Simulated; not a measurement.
# InF3 (R-3c): V_F, q = −1, part 2 of 3

How does the lattice of InF3 (R-3c) respond to V_F at charge −1, and which states lie at the filling edge? The model is a cell of 64 host atoms with 1 F taken out.

Plane-wave PAW DFT, PBEsol; relaxation and single points of a defect supercell at fixed charge in a uniform background.

So far: The starting structure; Relaxing the atoms, PBEsol.

## (3) Single point on the relaxed structure

Level of this step: plane-wave PAW DFT, PBEsol; single point of a charged defect supercell on the structure relaxed with PBEsol.

The relaxed structure is kept and the sampling changed to a 2×2×2 shifted mesh. This run also reports how far each state near the gap is spread.

The sampling is now a 2×2×2 shifted mesh.

Contents of qm1.point/input.yaml:

```yaml
crystal:
  checkpoint: "../qm1.relax.run"
  host: checkpoint
total_charge: -1
basis:
  ecutwfc: 420
  xc_grid: 2
hamiltonian:
  xc: pbesol
kpoints:
  mp_grid: { grid: [2, 2, 2], shift: [0.5, 0.5, 0.5] }
scf:
  occupations: { method: fermi_dirac, width: 0.01 }
  max_iter: 60
output:
  forces: true
  eigenvalues: true
  charged_corrections:
    epsilon: [2.34, 2.34, 2.39]
    static_epsilon: [6.02, 6.02, 6.89]
    defect_position: [0.302145, 0.447855, 0.625]
  eigenstates: { localisation: true }
  populations: true
  band_densities: [{ bands: [v1, v1] }, { bands: [c1, c1] }]
  write_density: true
  write_potential: true
  volumetric_format: npy
  elf: true
checkpoint:
  read: "../qm1.relax.run"
  write: "../qm1.point.run"
  compress: false
  write_wavefunctions: false
  write_every: 100000
```

On the command line:

```console
dft run input.yaml --threads 4 --pin off --max-ram 6594MiB --backend cpu --events-out ev --progress --plain --runs-dir out
```

Numbers of over 12 decimals in the logs are rounded to 6 here.

The program printed:

```text
[...]
crystal.checkpoint: the structure is that of <dir>, a `relax` run, at its step 10: its result, under pbesol at a charge of -1 e; 63 atoms read, 0 with a starting moment; crystal.structure_sha256 for this input is
[...]
Crystal: 63 atoms, lattice volume = 974.261 Å³
Basis set: ecut = 420 eV, 19017 PW (Γ), exchange–correlation on 160×160×160 points (8 copies of the dense FFT grid, shifted against one another)
Bands: 332, of which v1, the nominal top of the filled ones, is band 269 counted from 1 (268 counted from 0)
Symmetry: 1 space group operations
[...]
k-points: 4 of 8 (time reversal used)
[...]
SCF iter   7: F=-126046.498485 eV  HF=-126046.498485 eV  |F-HF|=7.22e-8  |Δ(HF+E_count)|=   1.59e-7  Δρ=2.78e-6  dr2=7.67e-8  ethr=1.86e-11  ⟨swp⟩=9.8  Hψ=9277  notcnv=0
SCF 1 converged in 7 iterations: F = -126046.498485 eV  dr2 = 7.67e-8
[...]
SCF converged after 7 iterations
Free energy (F): -126046.498485 eV
[...]
Internal energy: -126046.498485 eV  (E = F + TS)
E sigma→0 (E₀):  -126046.498485 eV
Fermi energy:    4.659856 eV
[...]
--- Forces (eV/Å), atoms counted from 1 ---
  atom   1  In     0.00595250     0.01489102     0.00852151
  atom   2  In     0.00124020     0.00215769     0.00635338
  [... 7 atoms left out ...]
  atom  10  In    -0.03557766     0.16746671     0.13192108
  atom  11  F      0.07877364    -0.05488841     0.02727226
  atom  12  F     -0.03599648    -0.06417547     0.02678361
  [... 1 atom left out ...]
  atom  14  F      0.04809466     0.01160546    -0.06336529
  atom  15  F     -0.04031470    -0.00610492    -0.05451691
  [... 2 atoms left out ...]
  atom  18  F     -0.03673429     0.06426234    -0.02851963
  [... 10 atoms left out ...]
  atom  29  F     -0.04182642     0.00362316     0.05642229
  [... 5 atoms left out ...]
  atom  35  F      0.07822041     0.05494437    -0.02619490
  [... 10 atoms left out ...]
  atom  46  F      0.04831336    -0.01100250     0.06320107
  [... 9 atoms left out ...]
  atom  56  In    -0.03948203    -0.16680619    -0.13189714
  [... 7 atoms left out ...]
  max |Σ_I F_I| component: 3.85e-5 eV/Å
[...]
F Makov-Payne    = n/a  (the rows are of the electrons' constant alone; dft place-levels tells what screens the charge)
[...]
--- Band table (eV) ---
[...]
[... further k-points left out ...]
--- Löwdin populations: 63 sites ---
  site symbol       q [e]
     0     In     11.5334
     1     In     11.5286
  [... 7 atoms left out ...]
     9     In     11.9678
    10      F      7.4688
    11      F      7.4666
  [... 1 atom left out ...]
    13      F      7.4688
    14      F      7.4661
  [... 2 atoms left out ...]
    17      F      7.4666
  [... 10 atoms left out ...]
    28      F      7.4662
  [... 5 atoms left out ...]
    34      F      7.4688
  [... 10 atoms left out ...]
    45      F      7.4688
  [... 9 atoms left out ...]
    55     In     11.9676
  [... 7 atoms left out ...]
  spilling = 0.002961 (of n_electrons = 538.000000)
--- Band densities, each state counted as filled ---
  window                                       electrons  max residual (eV)  cut levels
  bands: [v1, v1]                               2.000000            8.7e-10           0
  bands: [c1, c1]                               2.000000             5.2e-5           0
```

Wall time 70 s (4 threads of Intel Xeon Platinum 8488C (Sapphire Rapids), shared host); peak memory 5.2 GiB.

The column dr2 measures how far the density is from self-consistency, as an energy; F and HF (Harris–Foulkes) agree once it is small.

Under PBEsol at a 2×2×2 shifted mesh the largest force component on this structure is 0.17 eV/Å, so it isn't at rest in these settings.

From eigenstates.tsv, first k-point; energies on the run's zero. The participation number counts the atoms that a state is spread over, of 63; bands count from 0.

| spin | band | energy (eV) | occupation | participation | largest share on | share |
| --- | --- | --- | --- | --- | --- | --- |
| both | 263 | 1.002 | 2.00 | 2.0 | F55 | 0.71 |
| both | 264 | 1.309 | 2.00 | 3.4 | F13 | 0.39 |
| both | 265 | 1.327 | 2.00 | 3.3 | F52 | 0.39 |
| both | 266 | 1.345 | 2.00 | 3.7 | F13 | 0.37 |
| both | 267 | 1.359 | 2.00 | 3.5 | F52 | 0.38 |
| both | 268 | 3.708 | 2.00 | 6.9 | In10 | 0.25 |
| both | 269 | 5.524 | 0.00 | 52.6 | In10 | 0.04 |
| both | 270 | 6.591 | 0.00 | 47.4 | In10 | 0.05 |
| both | 271 | 6.977 | 0.00 | 20.7 | In10 | 0.13 |
| both | 272 | 7.328 | 0.00 | 34.7 | In24 | 0.08 |
| both | 273 | 7.341 | 0.00 | 31.2 | In49 | 0.08 |

Under PBEsol at the first k-point of a 2×2×2 shifted mesh, the highest filled state is spread over 7 of 63 atoms, and the lowest empty one, 1.82 eV above it, is spread over 53 of 63 atoms.

Valence electrons by atom (Löwdin), nearest atoms first, with the excess over far atoms of the same element, which can also hold differences between inequivalent host sites (the log counts sites from 0):

```csv
atom,distance from the centre (Å),electrons,excess
In56,1.60,11.968,0.437
In10,1.62,11.968,0.437
F29,2.78,7.466,0.000
F15,2.80,7.466,0.000
F18,2.83,7.467,0.000
F12,2.84,7.467,0.000
F46,2.97,7.469,0.002
F14,2.98,7.469,0.002
```

Smooth density of the highest filled band in the ac plane at fractional y = 0.437, through the centre, with atoms of F and In within 0.45 Å of it.

Values in Å⁻³, 13 rows by 16 columns, each cell a mean:
```
0.00 0.00 0.00 0.00 0.00 0.00 0.00 0.00 0.00 0.00 0.00 0.00 0.00 0.00 0.00 0.00
0.00 0.00 0.00 0.00 0.00 0.00 0.00 0.00 0.00 0.00 0.00 0.00 0.00 0.00 0.00 0.00
0.00 0.00 0.00 0.01 0.01 0.00 0.00 0.00 0.00 0.00 0.00 0.00 0.00 0.00 0.00 0.00
0.00 0.00 0.01 0.04 0.05 0.04 0.01 0.00 0.00 0.00 0.00 0.00 0.00 0.00 0.00 0.00
0.01 0.02 0.01 0.04 0.10 0.12 0.08 0.03 0.01 0.00 0.00 0.00 0.00 0.01 0.00 0.00
0.00 0.00 0.00 0.01 0.05 0.11 0.09 0.03 0.02 0.00 0.00 0.00 0.00 0.00 0.00 0.00
0.00 0.00 0.00 0.00 0.01 0.03 0.05 0.05 0.02 0.00 0.00 0.00 0.00 0.00 0.00 0.00
0.00 0.00 0.00 0.00 0.00 0.00 0.01 0.01 0.01 0.00 0.00 0.00 0.00 0.00 0.00 0.00
0.00 0.00 0.00 0.00 0.00 0.00 0.00 0.00 0.00 0.00 0.00 0.00 0.00 0.00 0.00 0.00
0.00 0.00 0.00 0.00 0.00 0.00 0.00 0.00 0.00 0.00 0.00 0.00 0.00 0.00 0.00 0.00
0.00 0.00 0.00 0.00 0.00 0.00 0.00 0.00 0.00 0.00 0.00 0.00 0.00 0.00 0.00 0.00
0.00 0.00 0.00 0.00 0.00 0.00 0.00 0.00 0.00 0.00 0.00 0.00 0.00 0.01 0.00 0.00
0.00 0.00 0.00 0.00 0.00 0.00 0.00 0.00 0.00 0.00 0.00 0.00 0.00 0.00 0.00 0.00
```
Columns run along a (11.5 Å), rows up along c (11.5 Å). Atoms in or near the plane, at fractional coordinates: F at (0.31, 0.13), F at (0.07, 0.68), F at (0.81, 0.12), F at (0.81, 0.63), In at (0.46, 0.53).

Smooth density of the lowest empty band in the ac plane at fractional y = 0.437, through the centre, with atoms of F and In within 0.45 Å of it.

Ten even steps from '0' (0.01 × 1e-2 Å⁻³) to '9' (2.25 × 1e-2 Å⁻³), each cell a mean:
```
32222000000000123233210000000012
11111000000000001122210000000000
00000000000000000000000000000000
00000000000000000000000000000000
00000000000000000000000000000000
00000000000000000000000000000000
00000111110000000000000000000000
13100012222111001000000000100000
03310001223332110000000001930011
10000000123332111000000000550022
11100000011232100110000000000022
11221000000122210111000000000022
22221000000001222111000000000012
11111100000000011110000000000000
00000000000000000000000000000000
00000000000000000000000000000000
00000000000000000000000000000000
00000000000000000000000000000000
00000000000000000000000000000000
00000000010000000000000000000110
10000000149401210010000001830122
21000000016711232100000000770133
22210000000000232321000000010123
22321000000000232233200000000023
```
Columns run along a (11.5 Å), rows up along c (11.5 Å). Atoms in or near the plane, at fractional coordinates: F at (0.31, 0.13), F at (0.07, 0.68), F at (0.81, 0.12), F at (0.81, 0.63), In at (0.46, 0.53).

Valence density in the ac plane at fractional y = 0.437, through the centre, with atoms of F and In within 0.45 Å of it. It is the smooth field of the valence electrons, not physical close to the nuclei.

Ten steps, logarithmic in the rise over the least value, from '_' (0 e/Å³) to '@' (11 e/Å³), each cell a mean:
```
==**++==::......____________..::==**++==::......____________..::
::------::........______________::------::........______________
__..::::::..__....________________..::::..........______________
____........________________________......______________________
________....____________________________________________________
::....______________________..::::..__________....__________....
++++==::..........________..::--====::..____..::----::______..--
**%%##++::..................::--++**++--..__..==**%%##==......--
==####**--..........::::--====--==++++--..__..--**@@@@##==::::::
====++==--..........::::==**####++----::..____..--##%%%%++----==
##**==::::..______....::--**%%@@##++::....________::==++==--==**
####**--..____________....--**%%%%**--....____________....::--++
==**++--::....____________..::==++++--::......______________..::
::------::......______________..::::::..........______________..
__..::::..........________________........______________________
____......____________________________....______________________
________________________________________________________________
....________________________........________________________....
====::..____..::----..______..--====::..____..::::::..______..--
++**++--..__..==**##**--......--++**++--..__..--**##++--......--
==++++==::__..--**@@@@##==::::::==++++==::__..--##@@@@##==::::::
====----::____..==##@@%%**----========--::____..==##@@%%++----==
##**==::..______..::++++==--==**##**==::..______..--++**++--==**
####**--..__________..::::::--++####**--..__________..::::::--++
```
Columns run along a (11.5 Å), rows up along c (11.5 Å). Atoms in or near the plane, at fractional coordinates: F at (0.31, 0.13), F at (0.07, 0.68), F at (0.81, 0.12), F at (0.81, 0.63), In at (0.46, 0.53).

(Continued in part 3 of 3.)

[Logs are printed without paths, hosts, clocks, repeated set-up lines and the standing remarks that a program may print on its own settings, such as how far it seeks lower states.]

[Hosts, paths, dates, database ids (printed as entryN), source tags and the programs' standing remarks are cut or masked in the printed files.]

[A defect's name tells the site on which it was built; relaxed atoms can leave that site.]

[For some hosts the program warned that the k-mesh of the response run may be too coarse for force constants and the static dielectric constant; such warnings are not shown here.]
